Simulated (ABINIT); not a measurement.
## CaF2 (Fluorite): making up for missing bands

Can a closure trick stand in for empty bands in GW on CaF2 (Fluorite)?

Method: PBE and many-body steps on it, plane waves, in ABINIT 10.8.3.

Report form: the programs' logs are mostly left out.

**1. The structure**

Symmetry: Fm-3m, No. 225, cubic system. Conventional cell: a = 5.462 Å, b = 5.462 Å, c = 5.462 Å, α = 90.00°, β = 90.00°, γ = 90.00°. Nearest to Ca lie 8 F at 2.37 Å. Nearest to F lie 4 Ca at 2.37 Å. Farther neighbours and most contacts between anions are not listed.

The cell and positions come from the Crystallography Open Database and are kept as given unless a step says otherwise.

**2. Empty states on the mesh, 6×6×6 mesh, 141 bands**

This step: ABINIT 10.8.3; DFT, PBE, plane waves, norm-conserving pseudopotentials.

The sums over transitions need many empty states on a uniform mesh; this step solves for them.

run.abi

```
acell 3*1.0 Angstrom
rprim 
  -0.000000000000 2.731000000000 2.731000000000
  2.731000000000 0.000000000000 2.731000000000
  2.731000000000 2.731000000000 -0.000000000000
ntypat 2
znucl 20 9
natom 3
typat 1 2 2
xred 
  0.000000000000 0.000000000000 0.000000000000
  0.250000000000 0.250000000000 0.250000000000
  0.750000000000 0.750000000000 0.750000000000
pp_dirpath "pseudos"
pseudos "Ca.upf, F.upf"
ecut 36
ngkpt 6 6 6
nshiftk 1
shiftk 0 0 0
kptopt 1
chksymbreak 0
irdden 1
istwfk *1
nband 141
prtvol 0
optdriver 6
gwr_task "HDIAGO"
paral_kgb 0
occopt 1
indata_prefix "in"
outdata_prefix "out"
tmpdata_prefix "tmp"
```

Run with:

```console
OMP_NUM_THREADS=1 mpirun -n 8 abinit run.abi > log
```

The job ended after 45 s (8 MPI ranks of Intel Xeon Platinum 8259CL at 2.50GHz (Skylake/Cascade Lake), shared host; peak memory 4 GiB; 6 min of CPU time).

This step gave:

* gap: 7.332 eV
* k of the valence top: 0.5, 0.5, 0
* k of the conduction bottom: 0, 0, 0
* least direct gap: 7.585 eV
* k points computed: 16
* lowest point of the top converged band, above the valence top: 111.6857 eV

On this mesh the gap is 7.332 eV.

The density comes from a self-consistent run that is not shown.

**3. Screening, 6×6×6 mesh, 133 bands, screening to 190.5 eV**

The RPA dielectric matrix is built and inverted for each q.

This step: RPA screening on PBE, plane waves, norm-conserving pseudopotentials.

run.abi: that of step 2 with these lines changed.

```diff
@@ -21,10 +21,11 @@
 chksymbreak 0
-irdden 1
 istwfk *1
-nband 141
-prtvol 0
-optdriver 6
-gwr_task "HDIAGO"
-paral_kgb 0
 occopt 1
+irdwfk 1
+optdriver 3
+nband 133
+ecuteps 7
+inclvkb 2
+awtr 1
+symchi 1
 indata_prefix "in"
```

Elapsed: 4.2 min, on 8 MPI ranks; peak memory 2.6 GiB; 34 min of CPU time.

Numbers from this step:

| Quantity | Value |
| --- | --- |
| ε∞ with local fields, on this mesh, along the program's q direction | 2.179 |
| the same without local fields | 2.364 |
| plasma frequency | 28.50 eV |
| plane waves in the screening matrix | 259 |

Local fields lower ε∞ by 8 %.

**4. 133 bands**

The self-energy is evaluated for the states that the input lists, and the levels follow from it, in one-shot runs by the linearised quasiparticle equation.

This step: G0W0 on PBE, plane waves, norm-conserving pseudopotentials.

run.abi: that of step 3 with these lines changed.

```diff
@@ -24,8 +24,17 @@
 irdwfk 1
-optdriver 3
+optdriver 4
 nband 133
+gwcalctyp 0
+ecutsigx 36
+symsigma 1
+nkptgw 2
+kptgw 
+  0.5000000000 0.5000000000 0.0000000000
+  0.0000000000 0.0000000000 0.0000000000
+bdgw 
+  10 14
+  10 15
 ecuteps 7
-inclvkb 2
-awtr 1
-symchi 1
+irdscr 1
+ppmodel 1
 indata_prefix "in"
```

It took 25 s on 8 MPI ranks; peak memory 2.5 GiB; 3.4 min of CPU time.

This step gave:

```yaml
g0w0_gap_on_the_points_computed: 10.30 eV
starting_gap_on_the_mesh: 7.332 eV
k_of_the_valence_top: 0.5, 0.5, 0
k_of_the_conduction_bottom: 0, 0, 0
z_at_the_valence_top: 0.814
z_at_the_conduction_bottom: 0.89
least_direct_g0w0_gap_on_the_computed_points: 10.62 eV
```

The gap on the mesh goes from 7.33 eV to 10.30 eV, a correction of +2.97 eV.

**5. Screening, 6×6×6 mesh, 22 bands, screening to 190.5 eV**

This step: RPA screening on PBE, plane waves, norm-conserving pseudopotentials.

run.abi: that of step 4 with these lines changed.

```diff
@@ -24,17 +24,8 @@
 irdwfk 1
-optdriver 4
-nband 133
-gwcalctyp 0
-ecutsigx 36
-symsigma 1
-nkptgw 2
-kptgw 
-  0.5000000000 0.5000000000 0.0000000000
-  0.0000000000 0.0000000000 0.0000000000
-bdgw 
-  10 14
-  10 15
+optdriver 3
+nband 22
 ecuteps 7
-irdscr 1
-ppmodel 1
+inclvkb 2
+awtr 1
+symchi 1
 indata_prefix "in"
```

The job ended after 27 s (8 MPI ranks; peak memory 1.7 GiB).

This step gave:

```
ε∞ with local fields, on this mesh, along the program's q direction : 1.985
the same without local fields                                       : 2.114
plasma frequency                                                    : 28.50 eV
plane waves in the screening matrix                                 : 259
```

**6. 22 bands**

This step: G0W0 on PBE, plane waves, norm-conserving pseudopotentials.

run.abi: that of step 5 with these lines changed.

```diff
@@ -24,8 +24,17 @@
 irdwfk 1
-optdriver 3
+optdriver 4
 nband 22
+gwcalctyp 0
+ecutsigx 36
+symsigma 1
+nkptgw 2
+kptgw 
+  0.5000000000 0.5000000000 0.0000000000
+  0.0000000000 0.0000000000 0.0000000000
+bdgw 
+  10 14
+  10 15
 ecuteps 7
-inclvkb 2
-awtr 1
-symchi 1
+irdscr 1
+ppmodel 1
 indata_prefix "in"
```

Wall time 9.1 s (8 MPI ranks); peak memory 1.6 GiB; 70 s of CPU time.

Numbers from this step:

| Property | Result |
| --- | --- |
| G0W0 gap on the points computed | 11.06 eV |
| starting gap on the mesh | 7.332 eV |
| k of the valence top | 0.5, 0.5, 0 |
| k of the conduction bottom | 0, 0, 0 |
| Z at the valence top | 0.802 |
| Z at the conduction bottom | 0.897 |
| least direct G0W0 gap on the computed points | 11.37 eV |

Against G0W0 in ABINIT (6×6×6 mesh, 133 bands, screening to 190.5 eV, Godby-Needs plasmon pole), the gap moves by +0.759 eV.

**7. Screening, 6×6×6 mesh, 22 bands, screening to 190.5 eV**

This step: RPA screening on PBE, plane waves, norm-conserving pseudopotentials.

run.abi: that of step 6 with these lines changed.

```diff
@@ -24,17 +24,10 @@
 irdwfk 1
-optdriver 4
+optdriver 3
 nband 22
-gwcalctyp 0
-ecutsigx 36
-symsigma 1
-nkptgw 2
-kptgw 
-  0.5000000000 0.5000000000 0.0000000000
-  0.0000000000 0.0000000000 0.0000000000
-bdgw 
-  10 14
-  10 15
 ecuteps 7
-irdscr 1
-ppmodel 1
+inclvkb 2
+awtr 1
+symchi 1
+gwcomp 1
+gwencomp 3
 indata_prefix "in"
```

Wall time 2 min (8 MPI ranks); peak memory 1.9 GiB; 16 min of CPU time.

This step gave:

```
ε∞ with local fields, on this mesh, along the program's q direction : 1.993
the same without local fields                                       : 2.114
plasma frequency                                                    : 28.50 eV
plane waves in the screening matrix                                 : 259
```

**8. 22 bands, completed**

This step: G0W0 on PBE, plane waves, norm-conserving pseudopotentials.

run.abi: that of step 7 with these lines changed.

```diff
@@ -24,8 +24,17 @@
 irdwfk 1
-optdriver 3
+optdriver 4
 nband 22
+gwcalctyp 0
+ecutsigx 36
+symsigma 1
+nkptgw 2
+kptgw 
+  0.5000000000 0.5000000000 0.0000000000
+  0.0000000000 0.0000000000 0.0000000000
+bdgw 
+  10 14
+  10 15
 ecuteps 7
-inclvkb 2
-awtr 1
-symchi 1
+irdscr 1
+ppmodel 1
 gwcomp 1
```

Wall time 9.8 s (8 MPI ranks); peak memory 1.7 GiB.

This step gave:

* G0W0 gap on the points computed: 11.09 eV
* starting gap on the mesh: 7.332 eV
* k of the valence top: 0.5, 0.5, 0
* k of the conduction bottom: 0, 0, 0
* least direct G0W0 gap on the computed points: 11.39 eV

Against G0W0 in ABINIT (6×6×6 mesh, 133 bands, screening to 190.5 eV, Godby-Needs plasmon pole), the gap moves by +0.787 eV.

**9. Screening, 6×6×6 mesh, 54 bands, screening to 190.5 eV**

This step: RPA screening on PBE, plane waves, norm-conserving pseudopotentials.

run.abi: that of step 8 with these lines changed.

```diff
@@ -24,19 +24,8 @@
 irdwfk 1
-optdriver 4
-nband 22
-gwcalctyp 0
-ecutsigx 36
-symsigma 1
-nkptgw 2
-kptgw 
-  0.5000000000 0.5000000000 0.0000000000
-  0.0000000000 0.0000000000 0.0000000000
-bdgw 
-  10 14
-  10 15
+optdriver 3
+nband 54
 ecuteps 7
-irdscr 1
-ppmodel 1
-gwcomp 1
-gwencomp 3
+inclvkb 2
+awtr 1
+symchi 1
 indata_prefix "in"
```

It took 80 s on 8 MPI ranks; peak memory 1.9 GiB; 11 min of CPU time.

Numbers from this step:

```yaml
eps_infinity_with_local_fields_on_this_mesh_along_the_program_s_q_direction: 2.168
the_same_without_local_fields: 2.342
plasma_frequency: 28.50 eV
plane_waves_in_the_screening_matrix: 259
```

**10. 54 bands**

This step: G0W0 on PBE, plane waves, norm-conserving pseudopotentials.

run.abi: that of step 9 with these lines changed.

```diff
@@ -24,8 +24,17 @@
 irdwfk 1
-optdriver 3
+optdriver 4
 nband 54
+gwcalctyp 0
+ecutsigx 36
+symsigma 1
+nkptgw 2
+kptgw 
+  0.5000000000 0.5000000000 0.0000000000
+  0.0000000000 0.0000000000 0.0000000000
+bdgw 
+  10 14
+  10 15
 ecuteps 7
-inclvkb 2
-awtr 1
-symchi 1
+irdscr 1
+ppmodel 1
 indata_prefix "in"
```

Run time: 13 s. Hardware: 8 MPI ranks; peak memory 1.9 GiB.

Numbers from this step:

```yaml
g0w0_gap_on_the_points_computed: 10.25 eV
starting_gap_on_the_mesh: 7.332 eV
k_of_the_valence_top: 0.5, 0.5, 0
k_of_the_conduction_bottom: 0, 0, 0
least_direct_g0w0_gap_on_the_computed_points: 10.58 eV
```

Against G0W0 in ABINIT (6×6×6 mesh, 133 bands, screening to 190.5 eV, Godby-Needs plasmon pole), the gap moves by −0.054 eV.

**11. Screening, 6×6×6 mesh, 54 bands, screening to 190.5 eV**

This step: RPA screening on PBE, plane waves, norm-conserving pseudopotentials.

run.abi: that of step 10 with these lines changed.

```diff
@@ -24,17 +24,10 @@
 irdwfk 1
-optdriver 4
+optdriver 3
 nband 54
-gwcalctyp 0
-ecutsigx 36
-symsigma 1
-nkptgw 2
-kptgw 
-  0.5000000000 0.5000000000 0.0000000000
-  0.0000000000 0.0000000000 0.0000000000
-bdgw 
-  10 14
-  10 15
 ecuteps 7
-irdscr 1
-ppmodel 1
+inclvkb 2
+awtr 1
+symchi 1
+gwcomp 1
+gwencomp 2
 indata_prefix "in"
```

Elapsed: 2.9 min, on 8 MPI ranks; peak memory 2.1 GiB; 23 min of CPU time.

Numbers from this step:

| Property | Result |
| --- | --- |
| ε∞ with local fields, on this mesh, along the program's q direction | 2.172 |
| the same without local fields | 2.342 |
| plasma frequency | 28.50 eV |
| plane waves in the screening matrix | 259 |

**12. 54 bands, completed**

This step: G0W0 on PBE, plane waves, norm-conserving pseudopotentials.

run.abi: that of step 11 with these lines changed.

```diff
@@ -24,8 +24,17 @@
 irdwfk 1
-optdriver 3
+optdriver 4
 nband 54
+gwcalctyp 0
+ecutsigx 36
+symsigma 1
+nkptgw 2
+kptgw 
+  0.5000000000 0.5000000000 0.0000000000
+  0.0000000000 0.0000000000 0.0000000000
+bdgw 
+  10 14
+  10 15
 ecuteps 7
-inclvkb 2
-awtr 1
-symchi 1
+irdscr 1
+ppmodel 1
 gwcomp 1
```

The job ended after 13 s (8 MPI ranks; peak memory 1.9 GiB; 1.8 min of CPU time).

This step gave:

| Item | Value |
| --- | --- |
| G0W0 gap on the points computed | 10.60 eV |
| starting gap on the mesh | 7.332 eV |
| k of the valence top | 0.5, 0.5, 0 |
| k of the conduction bottom | 0, 0, 0 |
| least direct G0W0 gap on the computed points | 10.90 eV |

Against G0W0 in ABINIT (6×6×6 mesh, 133 bands, screening to 190.5 eV, Godby-Needs plasmon pole), the gap moves by +0.293 eV.

**13. The runs together**

Times are wall times on 8 MPI ranks of Intel Xeon Platinum 8259CL at 2.50GHz (Skylake/Cascade Lake), shared host, good to a factor of about two. A run's time includes the screening step that it read.

| run | mesh | bands | screening cutoff (eV) | DFT gap (eV) | gap on the mesh (eV) | direct (eV) | ε∞ used | time |
| --- | --- | --- | --- | --- | --- | --- | --- | --- |
| 133 bands | 6×6×6 | 133 | 190.5 | 7.332 | 10.302 | 10.623 | 2.18 | 4.7 min |
| 22 bands | 6×6×6 | 22 | 190.5 | 7.332 | 11.061 | 11.372 | 1.98 | 36 s |
| 22 bands, completed | 6×6×6 | 22 | 190.5 | 7.332 | 11.089 | 11.392 | 1.99 | 2.2 min |
| 54 bands | 6×6×6 | 54 | 190.5 | 7.332 | 10.248 | 10.575 | 2.17 | 93 s |
| 54 bands, completed | 6×6×6 | 54 | 190.5 | 7.332 | 10.595 | 10.904 | 2.17 | 3.1 min |

**14. What came out**

| Property | Result |
| --- | --- |
| 133 bands | 10.302 eV |
| 22 bands | 11.061 eV |
| 22 bands, completed | 11.089 eV |
| 54 bands | 10.248 eV |
| 54 bands, completed | 10.595 eV |

What this shows: 22 bands: +0.759 eV against 133 bands. 22 bands, completed: +0.787 eV against 133 bands. 54 bands: −0.054 eV against 133 bands. 54 bands, completed: +0.293 eV against 133 bands. The row with most bands is itself short of the limit, so it is no exact reference, and agreement of a truncated run with it can be a cancellation between the edges. In the G0W0 runs levels were corrected at 2 k points alone, so a gap called «on the mesh» is the least over those, and an edge elsewhere would be missed.

[Paths, hosts, dates, memory and timing lines, banners, echoed tables and standing remarks are left out of the program output.]

[Logs are printed without paths, hosts, clocks, repeated set-up lines and the standing remarks that a program may print on its own settings, such as how far it seeks lower states.]

[Runs of the session that timed out or met a known fault of the program may be left out.]

[Hosts, paths, dates, database ids (printed as entryN), source tags and the programs' standing remarks are cut or masked in the printed files.]

[G0W0 gaps are taken among the corrected bands and points alone; a level outside them can change the order at an edge.]

[Where the unnamed code stands beside ABINIT at settings called matched, ABINIT's density can come from a denser mesh and the files from another edition; pairs whose starting gaps differed by over 0.03 eV were left out, so agreement reads better than it is.]
